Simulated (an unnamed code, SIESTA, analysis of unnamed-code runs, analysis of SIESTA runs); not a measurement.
# Levels of H_Br in LiBr (Fm-3m), rung by rung (SIESTA and the unnamed code), part 3 of 3

Question: at which Fermi levels does H_Br in LiBr (Fm-3m) change its charge, and how much of the answer depends on the basis, the k-points and the program? The model is a cell of 54 host atoms with 1 Br taken out and 1 H put in.

SIESTA and the unnamed code ; SIESTA numerical-orbital DFT, PBEsol, DZP basis, PseudoDojo 0.4.1 potentials converted to PSML; charged supercells in a uniform background, point-charge correction with alignment at far sites.

So far. Step 5 (Relaxing each charge state): Against the host's sites the lattice moves most at charge −1 (0.34 Å); the smallest move among the states is 0.18 Å. Step 6 (Corrections and levels): So at this level: (+1/0) at 0.42 eV (0.59 without the correction) and (0/−1) at 5.78 eV (5.61 without the correction), in a gap of 5.54 eV. (0/−1) lies outside the gap, so the charge beyond is not the lowest at any Fermi level in the gap, within the error of the correction.

## Step 7: SIESTA, PBEsol, DZP, 2×2×2

Level of this step: SIESTA numerical-orbital DFT, PBEsol, DZP basis, PseudoDojo 0.4.1 potentials converted to PSML; single point of a defect supercell at fixed charge in a uniform background (SIESTA).

The k-points change from one point at (¼, ¼, ¼) to 2×2×2 shifted by half a step on the same structures. A defect state disperses through its periodic images, and a carrier in a host band fills it differently at other k-points; both move the energies of the states that hold these electrons.

File defect.fdf:

```
SystemName                      Li27HBr26
SystemLabel                     defect
NumberOfSpecies                 3
NumberOfAtoms                   54
%block ChemicalSpeciesLabel
  1    3 Li
  2   35 Br
  3    1 H
%endblock ChemicalSpeciesLabel
LatticeConstant                 1.0 Ang
%block LatticeVectors
     0.001944000     8.040639000     8.040639000
     8.040639000     0.001944000     8.040639000
     8.040639000     8.040639000     0.001944000
%endblock LatticeVectors
AtomicCoordinatesFormat         Fractional
%block AtomicCoordinatesAndAtomicSpecies
     0.000357620    -0.000140222    -0.000525359  1
     0.166942080     0.166338623     0.166246071  2
[... 25 atom lines left out ...]
     0.496381009     0.499328129     0.505795100  3
     0.321243580     0.321701739     0.678391724  1
[... 3 atom lines left out ...]
     0.322082272     0.677720842     0.321034713  1
[... 1 atom line left out ...]
     0.321701422     0.679064527     0.678128678  1
[... 11 atom lines left out ...]
     0.678572596     0.321726865     0.678056468  1
[... 3 atom lines left out ...]
     0.679034807     0.678514697     0.321250987  1
[... 2 atom lines left out ...]
     0.833507937     0.833373711     0.833546251  2
%endblock AtomicCoordinatesAndAtomicSpecies
%block kgrid.MonkhorstPack
    2   0   0  0.50
    0   2   0  0.50
    0   0   2  0.50
%endblock kgrid.MonkhorstPack
XC.Functional                   GGA
XC.Authors                      PBEsol
PAO.BasisSize                   DZP
PAO.EnergyShift                 0.02 Ry
Mesh.Cutoff                     300 Ry
%block PAO.PolarizationScheme
  Li non-perturbative
%endblock PAO.PolarizationScheme
NetCharge                       1.0
Spin                            polarized
%block DM.InitSpin
    28   0.200
    29   0.200
    35   0.200
    47   0.200
    51   0.200
%endblock DM.InitSpin
Spin.Fix                        true
Spin.Total                      1.0
OccupationFunction              FD
ElectronicTemperature           0.01 eV
MaxSCFIterations                150
SCF.MustConverge                true
SCF.Mixer.Method                Pulay
SCF.Mixer.Weight                0.1
SCF.Mixer.History               10
SCF.DM.Tolerance                1.0e-4
SCF.H.Tolerance                 1.0e-3 eV
WriteForces                     true
Charge.Mulliken                 end
Diag.ParallelOverK              true
SaveRho                         true
SaveElectrostaticPotential      true
Charge.Hirshfeld                end
Charge.Voronoi                  end
```

Launch:

```
$ OMP_NUM_THREADS=1 mpirun -n 2 siesta defect.fdf > defect.out
```

Numbers of over 12 decimals in the logs are rounded to 6 here.

Output:

```text
Version         : 5.4.2

                           ***********************
                           *  WELCOME TO SIESTA  *
                           ***********************

[...]
reinit: Reading from file defect.fdf

reinit: -----------------------------------------------------------------------
reinit: System Name: Li27HBr26
reinit: -----------------------------------------------------------------------
reinit: System Label: defect
reinit: -----------------------------------------------------------------------

[...]
initatom: Reading input for the pseudopotentials and atomic orbitals ----------
Species number:   1 Atomic number:    3 Label: Li
Species number:   2 Atomic number:   35 Label: Br
Species number:   3 Atomic number:    1 Label: H

[... pseudopotential checks and orbital generation ...]

prinput: Basis input

PAO.BasisType split

%block ChemicalSpeciesLabel
    1    3 Li                      # Species index, atomic number, species label
    2   35 Br                      # Species index, atomic number, species label
    3    1 H                       # Species index, atomic number, species label
%endblock ChemicalSpeciesLabel

%block PAO.Basis                 # Define Basis set
# WARNING: This information might be incomplete!
Li                    3                    # Species label, number of l-shells
 n=1   0   1                         # n, l, Nzeta
   2.258
   1.000
 n=2   0   2                         # n, l, Nzeta
   8.082      6.285
   1.000      1.000
 n=2   1   1                         # n, l, Nzeta
   8.082
   1.000
Br                    2                    # Species label, number of l-shells
 n=4   0   2                         # n, l, Nzeta
   3.992      2.893
[...]
Max    0.025509
   Res    0.005895    sqrt( Sum f_i^2 / 3N )
   Max    0.025509    constrained
[...]
Stress tensor Voigt[x,y,z,yz,xz,xy] (kbar):       -1.70       -1.61       -1.64       -0.09       -0.09       -0.09
(Free)E + p*V (eV/cell)   -16444.8387
Target enthalpy (eV/cell)   -16445.9078
[...]
siesta: Final energy (eV):
siesta:  Band Struct. =   -5067.686786
siesta:       Kinetic =    6978.037690
siesta:       Hartree =    2381.041190
siesta:         Exch. =   -4478.914044
siesta:         Corr. =    -400.235792
siesta:   Exch.-corr. =   -4879.149837
siesta:  Ion-electron =  -12615.776071
siesta:       Ion-ion =   -8310.060748
siesta:         Total =  -16445.907775
siesta:      Fermi_up =      -6.099249
siesta:      Fermi_dn =      -6.096561
[...]
siesta: Stress tensor (static) (eV/Ang**3):
siesta:    -0.001062   -0.000056   -0.000056
siesta:    -0.000056   -0.001003   -0.000058
siesta:    -0.000056   -0.000058   -0.001021
[...]
siesta: Cell volume =       1039.307734 Ang**3
[...]
siesta: Pressure (static):
siesta:                Solid            Molecule  Units
siesta:           0.00001120          0.00001145  Ry/Bohr**3
siesta:           0.00102861          0.00105102  eV/Ang**3
siesta:           1.64801833          1.68392221  kBar
[...]
mulliken: Qtot =      132.000

[...]
mulliken: Qtot =      131.000

Mulliken Atomic Populations:
Atom #   charge [q] valence [e]      Sz [e]  Species
     1    -0.568816    3.568816    0.000108  Li
     2     0.555289    6.444711    0.000801  Br
     3    -0.486229    3.486229    0.001042  Li
     4     0.555490    6.444510    0.000865  Br
     5    -0.486425    3.486425    0.001008  Li
     6     0.550215    6.449785    0.000432  Br
[...]
28     0.190176    0.809824    0.797455  H
[...]
51    -0.465698    3.465698    0.008313  Li
    52     0.555414    6.444586    0.000884  Br
    53    -0.532070    3.532070   -0.000308  Li
    54     0.555296    6.444704    0.000795  Br
 Total     1.000000                1.000000

[...]
Job completed
```

On the kept structures the largest force at this level is 0.18 eV/Å, so they are not at rest here, and a relaxation would lower the states by unlike amounts.

By state, in eV; the first energy still holds the atoms taken out or put in:

```tsv
charge	moment (μB)	energy over the host, electrons at the valence top	point-charge term	potential shift at far sites	its spread	correction
−1	1	420.406	0.163	-0.011	0.070	0.173
0	0	414.722	0.000	-	-	0.000
+1	1	414.055	0.163	0.008	0.033	0.170
```

Against the first level the gap goes from 5.54 to 5.54 eV, and the level that moves most, (+1/0), from 0.42 to 0.50 eV. Both gaps come from the dense mesh of the unit cell, so this step does not test the gap.

## Step 8: unnamed code, plane waves, PBEsol, k = ¼

To see what the orbital basis costs in accuracy, the cells go to a plane-wave program with the same functional and are relaxed once more there. Basis and potentials change, and the atoms may shift. The defect cells stay at one point at (¼, ¼, ¼).

File input.yaml:

```yaml
crystal:
  lattice:
    - [0.001944, 8.040639, 8.040639]
    - [8.040639, 0.001944, 8.040639]
    - [8.040639, 8.040639, 0.001944]
  atoms:
    - { symbol: Li, position: [0.0005955207, -1.88825e-05, -0.0007921423] }
    - { symbol: Br, position: [0.1669681791, 0.166740779, 0.1670455549] }
[... 25 atom lines left out ...]
    - { symbol: H, position: [0.4949771011, 0.4990638341, 0.5060124744] }
    - { symbol: Li, position: [0.3543974722, 0.3544182467, 0.6397564764] }
[... 3 atom lines left out ...]
    - { symbol: Li, position: [0.3523374365, 0.640790724, 0.3528706076] }
[... 1 atom line left out ...]
    - { symbol: Li, position: [0.3599635729, 0.6453440979, 0.6460572734] }
[... 11 atom lines left out ...]
    - { symbol: Li, position: [0.6455376365, 0.3598610435, 0.6466885696] }
[... 3 atom lines left out ...]
    - { symbol: Li, position: [0.6497830009, 0.6497765322, 0.3569624623] }
[... 2 atom lines left out ...]
    - { symbol: Br, position: [0.8330962966, 0.8329553533, 0.8328845707] }
total_charge: -1
basis:
  ecutwfc: 420
  xc_grid: 2
hamiltonian:
  xc: pbesol
kpoints:
  mp_grid: { grid: [1, 1, 1], shift: [0.25, 0.25, 0.25] }
magnetization:
  spin_polarized: true
  initial_magnetization: 1
  spin_locking: { lock_magnetization: hard }
scf:
  occupations: { method: fermi_dirac, width: 0.01 }
  max_iter: 200
output:
  forces: true
  eigenvalues: unsolved
  write_density: true
  write_potential: true
  volumetric_format: npy
relax:
  f_tol: 0.03
  max_steps: 70
```

Launch:

```
$ dft run input.yaml --threads 2 --pin off --max-ram 3768MiB --backend cpu --events-out ev --progress --plain --runs-dir out
```

Output:

```text
[... repeated set-up lines and file paths are left out, and long positions are rounded to six places ...]
settings of this run that can trade accuracy for cost: output.eigenvalues: unsolved. Do not mix this run's numbers with those of runs without the same settings; the input reference describes each key
The last accepted step is kept in <dir> (removed where the run ends without a failure and the disk answers)
Engine: dft, aarch64-unknown-linux-gnu
Pseudopotentials: kind: paw
Pseudopotential: Li, paw, valence charge 3, recommended cutoff 420 eV (normal), Li.paw
Pseudopotential: Br, paw, valence charge 7, recommended cutoff 420 eV (normal), Br.paw
Pseudopotential: H, paw, valence charge 1, recommended cutoff 420 eV (normal), H.paw
Functional definition: PBEsol
  exchange = pbesol_x
  correlation = pbesol_c
Crystal: 54 atoms, lattice volume = 1039.308 Å³
Basis set: ecut = 420 eV, 20179 PW (Γ), exchange–correlation on 160×160×160 points (8 copies of the dense FFT grid, shifted against one another)
Bands: 187, of which v1, the nominal top of the filled ones, is band 133 counted from 1 (132 counted from 0)
Symmetry: 1 space group operations
Space group: P1 (ITA 1), of the structure as read, at distance tolerance 1.0e-4 Å
Magnetic group: BNS 1.1 (UNI 1), of the structure as read, at distance tolerance 1.0e-4 Å
k-points: 1
Non-local potential: Li, projectors of the file, l = 0: 3, l = 1: 2, l = 2: 1
Non-local potential: Br, projectors of the file, l = 0: 2, l = 1: 2, l = 2: 2
Non-local potential: H, projectors of the file, l = 0: 2, l = 1: 1
PAW form: soft (Blöchl's): semilocal exchange-correlation on the pseudo side does not see the compensation charge
PAW frozen core: Br, regenerated for the run's functional, and the local potential with it (the file was generated under x = pbe(κ = 0.804, μ = 0.219515), c = pbe(β = 0.066725))
PAW one-centre angular grid: Li, 110 points (default); XC on 64 Gauss nodes
PAW one-centre angular grid: Br, 110 points (default); XC on 64 Gauss nodes
PAW one-centre angular grid: H, 110 points (default); XC on 64 Gauss nodes
Initial density: superposition of atomic densities (chi_scale 0.1, normalization cell, long waves kept (reshape's long-wave potential 0.24 eV rms))
Starting moments: Σ|m| = 1 μB on 54 of 54 sites
Initial wavefunctions: pseudopotential atomic-orbital guess
Functional: x = pbesol(κ = 0.804, μ = 0.123457), c = pbesol(β = 0.046)
SCF iter   1: F=—  HF=-76720.951614 eV  |F-HF|=—  |Δ(HF+E_count)|=         —  Δρ=1.31e-2 (↑1.20e-2 ↓1.31e-2)  dr2=1.29e1  dr2_m=5.43e-2  M=1.000 μB ∫|m|=1.005 μB  β_m=0.30  ethr=3.10e-3  ⟨swp⟩=9.0  Hψ=2127  notcnv=0  defer=70
preconditioner: auto → Resta (q_TF=auto, 2.173 Å⁻¹)  ε∞=3.8  [insulator: Δε(μ)=0.643 eV  Ē_g=8.611 eV  σ=0.010 eV  W_gap=1.00  n_scr=168 (ndim 8)  ℏωp=14.5 eV  f_vac=0.000  D(μ)=0.00/eV (n_scr^D=0)  ε∞_Penn≈3.8]
spin=Collinear: Resta preconditioning applied to the charge; magnetization (m = ρ↑ − ρ↓) channel mixes plain (no charge-response kernel on spin).
SCF iter   2: F=—  HF=-76718.972330 eV  |F-HF|=—  |Δ(HF+E_count)|=    1.98e0  Δρ=9.26e-3 (↑8.39e-3 ↓9.26e-3)  dr2=6.18e0  dr2_m=2.67e-2  M=1.000 μB ∫|m|=1.007 μB  β_m=0.64  ethr=3.10e-3  ⟨swp⟩=2.0  Hψ=441  notcnv=0  defer=100
SCF iter   3: F=—  HF=-76717.118420 eV  |F-HF|=—  |Δ(HF+E_count)|=    1.85e0  Δρ=1.72e-3 (↑1.66e-3 ↓1.72e-3)  dr2=1.51e-1  dr2_m=2.28e-3  M=1.000 μB ∫|m|=1.051 μB  β_m=0.82  ethr=2.33e-3  ⟨swp⟩=3.5  Hψ=716  notcnv=0  defer=93
SCF iter   4: F=—  HF=-76717.126331 eV  |F-HF|=—  |Δ(HF+E_count)|=   7.91e-3  Δρ=3.71e-4 (↑3.71e-4 ↓2.89e-4)  dr2=6.22e-3  dr2_m=1.98e-4  M=1.000 μB ∫|m|=1.051 μB  β_m=0.89  ethr=5.71e-5  ⟨swp⟩=5.0  Hψ=618  notcnv=0  defer=92
[...]
relax step  14: F+E_penalty+E_count = -76717.60394670 eV  Δ(F+E_penalty+E_count) = -3.500e-4 eV  max|allowed force component| = 6.081e-3 eV/Å  Δτ_max = 0.0112 Å  (6 SCF iters, accepted)
relax step  16: F+E_penalty+E_count = -76717.60478314 eV  Δ(F+E_penalty+E_count) = -5.386e-4 eV  max|allowed force component| = 1.044e-2 eV/Å  Δτ_max = 0.0498 Å  (7 SCF iters, accepted)
SCF converged after 7 iterations
Stability checked in part: among states of this total moment the steps that led to this state did not find it unstable. No probe was made; neither looks for a lower state of another moment (fixed_total_moment; see scf.lower_state_search)
Magnetization: 1.0000 μB (133.0000 up, 132.0000 down)
Absolute magnetization: 1.0516 μB (∫|ρ↑−ρ↓|, with the PAW one-centre terms)
Spin contamination: 0.0022 ħ² per cell (⟨S²⟩ above its minimum at these occupations)
Per-site moments (μB) at R_I (Å): [(0.000155531, 1.086364), (0.000562527, 1.104236), (0.00297875, 1.101899), [... 51 left out ...]
Free energy (F): -76717.604783 eV
Harris-Foulkes:  -76717.604783 eV  (|F-HF|=1.31e-10)
Internal energy: -76717.604783 eV  (E = F + TS)
E sigma→0 (E₀):  -76717.604783 eV
Fermi energy:    7.133899 (↑ 7.316171, ↓ 5.320989) eV
--- Per-component energies (eV) ---
  E_band       = -2621.527032
  E_kinetic    = 4116.559272
  E_local      = -8075.647254  (includes V_loc(G=0)·N_el)
  E_nonlocal   = 948.542913
  E_hartree    = 2069.957910
  E_xc         = -7132.349043
  E_vxc        = -3130.867702  (∫ρ·V_xc dr)
  E_paw        = -57803.139400  (= ΣΔE_a)
  E_vpaw       = -620.029214  (= ΣTr[D̂ρ^β])
  E_aug_tail   = -0.000850  (compensation charges beyond the density's cutoff)
  E_ewald      = -10843.927359
  E_core_change = 2.399029  (= ΣΔE_core)
  E_smearing   = -0.000000  (= −TS)
  E_closure    = 0.000000  (closes the sum)
  E_deformation_potential = -11.188949  (in the stress; not in F)
  Σ components = -76717.604783   (vs F -76717.604783, Δ=0.00e0)
--- Forces (eV/Å), atoms counted from 1 ---
  atom   1  Li     0.00155386    -0.00186682    -0.00114767
  atom   2  Br     0.00089644     0.00080194     0.00057925
  [... 25 atoms left out ...]
  atom  28  H     -0.00613455     0.00101500     0.00485590
  atom  29  Li     0.00175944     0.00313518    -0.00292764
  [... 2 atoms left out ...]
  atom  32  Br    -0.00112179    -0.00163002    -0.00153304
  atom  33  Li     0.00548716     0.00752226     0.00433384
  [... 1 atom left out ...]
  atom  35  Li     0.01043665     0.00200645     0.00412594
  [... 4 atoms left out ...]
  atom  40  Br    -0.00482126     0.00341294     0.00019410
  [... 3 atoms left out ...]
  atom  44  Br    -0.00403655    -0.00012232     0.00129945
  atom  45  Li    -0.00545448     0.00443631     0.00214999
  [... 1 atom left out ...]
  atom  47  Li     0.00568242    -0.00715583     0.00448501
  [... 3 atoms left out ...]
  atom  51  Li     0.00831463     0.00425313     0.00139392
  [... 3 atoms left out ...]
  max |Σ_I F_I| component: 3.16e-5 eV/Å
--- Band table (eV) ---
  k-point 0 ↑: bands = ["-41.3055", "-41.3052", "-41.2918", "-41.2907", [... 179 left out ...] "11.3182", "11.3357", "11.3381", "11.3541"]
  k-point 0 ↓: bands = ["-41.3052", "-41.3050", "-41.2917", "-41.2906", [... 179 left out ...] "11.3253", "11.3482", "11.3538", "11.3654"]
--- Relaxed structure (16 steps of the walk, 16 accepted, 0 SCFs on fresh bases) ---
  F+E_penalty+E_count = -76717.60478314 eV   max|allowed force component| = 1.044e-2 eV/Å
  atoms:
    - { symbol: Li, position: [-0.000477, -0.003192, -0.001177] }
    - { symbol: Br, position: [0.167493, 0.165460, 0.166464] }
    [... 25 atoms left out ...]
    - { symbol: H, position: [0.528741, 0.555873, 0.536349] }
    - { symbol: Li, position: [0.343319, 0.339909, 0.647975] }
    [... 2 atoms left out ...]
    - { symbol: Br, position: [0.500196, 0.827403, 0.171569] }
    - { symbol: Li, position: [0.346344, 0.643325, 0.345476] }
    [... 1 atom left out ...]
    - { symbol: Li, position: [0.365948, 0.647879, 0.641995] }
    [... 4 atoms left out ...]
    - { symbol: Br, position: [0.830625, 0.168318, 0.499440] }
    [... 3 atoms left out ...]
    - { symbol: Br, position: [0.829830, 0.498420, 0.170097] }
    - { symbol: Li, position: [0.649075, 0.339870, 0.342367] }
    [... 1 atom left out ...]
    - { symbol: Li, position: [0.624362, 0.382958, 0.626861] }
    [... 3 atoms left out ...]
    - { symbol: Li, position: [0.635797, 0.643991, 0.370579] }
    [... 3 atoms left out ...]
settings of this run that can trade accuracy for cost: output.eigenvalues: unsolved. Do not mix this run's numbers with those of runs without the same settings; the input reference describes each key
```

Run time: 16 min. Hardware: 2 threads; peak memory 2.1 GiB; 32 min of CPU time.

```tsv
charge	moment (μB)	outcome	structures computed	largest displacement of a host atom from its site (Å)	lowest empty less highest filled level (eV)	time
0	0	converged	11	0.46	5.25	4.4 min
−1	1	converged	16	0.67	0.77	16 min
+1	1	converged	15	0.25	1.61	18 min
```

The new relaxations moved atoms by at most 1.40 Å, enough that the two programs may not describe the same structure in every state.

By state, in eV; the first energy still holds the atoms taken out or put in:

```tsv
charge	moment (μB)	energy over the host, electrons at the valence top	point-charge term	potential shift at far sites	its spread	correction
−1	1	2728.21	0.163	-0.226	0.035	0.388
0	0	2723.54	0.000	-	-	0.000
+1	1	2723.04	0.163	-0.227	0.033	-0.065
```

Against the first level the gap goes from 5.54 to 5.11 eV, and the level that moves most, (0/−1), from 5.78 to 5.06 eV; the structures changed too, so the states may differ in kind.

## Step 9: Side by side

Gap and levels in eV, each above its own valence top, and the processor time of the defect runs (shared machines):

```tsv
level of method	gap	(+1/0)	(0/−1)	runs	core time
SIESTA, PBEsol, DZP, k = ¼	5.54	0.42	5.78	relaxations	–
SIESTA, PBEsol, DZP, 2×2×2	5.54	0.50	5.86	single points	–
unnamed code, plane waves, PBEsol, k = ¼	5.11	0.57	5.06	relaxations	74 min
```

Values below zero or above the gap of their row lie outside the gap.

Formation energies in eV with the Fermi level at the valence top and the elements as references, each run at its own level:

```tsv
level of method	+1	0	−1
SIESTA, PBEsol, DZP, k = ¼	3.34	3.75	9.54
SIESTA, PBEsol, DZP, 2×2×2	3.48	3.98	9.83
unnamed code, plane waves, PBEsol, k = ¼	2.11	2.68	7.73
```

## Step 10: Outcome

- gap of the host (SIESTA, PBEsol): 5.54 eV
- largest difference in a level, orbitals against plane waves: 0.73 eV
- difference in the gap, orbitals less plane waves: 0.43 eV
- formation energy, orbitals less plane waves: 1.08 to 1.80 eV
- largest shift of a level that keeps clear of the band edges, SIESTA, PBEsol, DZP, 2×2×2: 0.08 eV
- level (plus 1/0), SIESTA, PBEsol, DZP, k = ¼: 0.42 eV above the valence top
- level (plus 1/0), the unnamed code, plane waves, PBEsol, k = ¼: 0.57 eV above the valence top
- level (0/minus 1), the unnamed code, plane waves, PBEsol, k = ¼: 5.06 eV above the valence top

In words: At the level trusted most (unnamed code, plane waves, PBEsol, k = ¼) the charge changes at 0.57 eV (+1/0) and 5.06 eV (0/−1) above the valence top, in a gap of 5.11 eV. (0/−1) lies within 0.15 eV of a band edge, so whether the charge beyond is stable at all is within the error of the correction. Orbitals and plane waves agree on the levels within 0.73 eV ((0/−1) differs most) and on the gap within 0.43 eV; for the levels that is more than basis and potentials usually give: a state may differ in structure or in where its carrier sits. Formation energies differ by 1.08 to 1.80 eV, more than the levels do; unlike the levels they hold the errors of basis and potentials for the reference phases and for the atoms added or removed. Going to PBEsol, DZP, 2×2×2 moves the levels that keep clear of the band edges by at most 0.08 eV. Only the charges −1, 0 and +1 were placed; others may be stable too. With an energy shift of 0.02 Ry the orbitals are short, and the error of so confined a basis cancels only in part between crystal, metal and molecule, so SIESTA's formation energies here are rough. Limits: one k-point off the zone centre stands for the whole zone; PBEsol makes the gap too small and tends to spread out bound carriers.

[Logs are printed without paths, hosts, clocks, repeated set-up lines and the standing remarks that a program may print on its own settings, such as how far it seeks lower states.]

[Hosts, paths, dates, database ids (printed as entryN), source tags and the programs' standing remarks are cut or masked in the printed files.]

[For some hosts the program warned that the k-mesh of the response run may be too coarse for force constants and the static dielectric constant; such warnings are not shown here.]

[Charge tables in the logs are Mulliken or Hirshfeld populations, whose sizes and signs can differ; where basis functions stand at a vacancy, SIESTA counts their charge against the missing atom's valence.]

[In relaxation paths of CP2K, step 0 can be the structure after the first move, since the trajectory file begins there, and the last row can be the final structure solved once more.]
